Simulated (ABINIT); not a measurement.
An input for ABINIT 10.8.3 (Li3OBr (Pm-3m)):

```
acell 3*1.0 Angstrom
rprim 
  3.948643000000 0.000000000000 0.000000000000
  0.000000000000 3.948643000000 0.000000000000
  0.000000000000 0.000000000000 3.948643000000
ntypat 3
znucl 3 35 8
natom 5
typat 1 1 1 2 3
xred 
  0.500000000000 0.000000000000 0.000000000000
  0.000000000000 0.000000000000 0.500000000000
  0.000000000000 0.500000000000 0.000000000000
  0.500000000000 0.500000000000 0.500000000000
  0.000000000000 0.000000000000 0.000000000000
pp_dirpath "pseudos"
pseudos "Li.upf, Br.upf, O.upf"
ecut 36
ngkpt 4 4 4
nshiftk 1
shiftk 0 0 0
kptopt 1
chksymbreak 0
istwfk *1
occopt 1
irdwfk 1
optdriver 3
nband 36
ecuteps 3.9
inclvkb 2
awtr 1
symchi 1
indata_prefix "in"
outdata_prefix "out"
tmpdata_prefix "tmp"
```

```sh
OMP_NUM_THREADS=1 mpirun -n 4 abinit run.abi > log
```

Q: How long will it take on 4 MPI ranks of Arm Neoverse N1, shared host, and how much memory?

It took 29 s; on shared hardware allow 15 s to 58 s. Peak host memory was 0.69 GiB.

[Paths, hosts, dates, memory and timing lines, banners, echoed tables and standing remarks are left out of the program output.]

[Logs are printed without paths, hosts, clocks, repeated set-up lines and the standing remarks that a program may print on its own settings, such as how far it seeks lower states.]

[Runs of the session that timed out or met a known fault of the program may be left out.]

[Hosts, paths, dates, database ids (printed as entryN), source tags and the programs' standing remarks are cut or masked in the printed files.]

[G0W0 gaps are taken among the corrected bands and points alone; a level outside them can change the order at an edge.]

[Where the unnamed code stands beside ABINIT at settings called matched, ABINIT's density can come from a denser mesh and the files from another edition; pairs whose starting gaps differed by over 0.03 eV were left out, so agreement reads better than it is.]
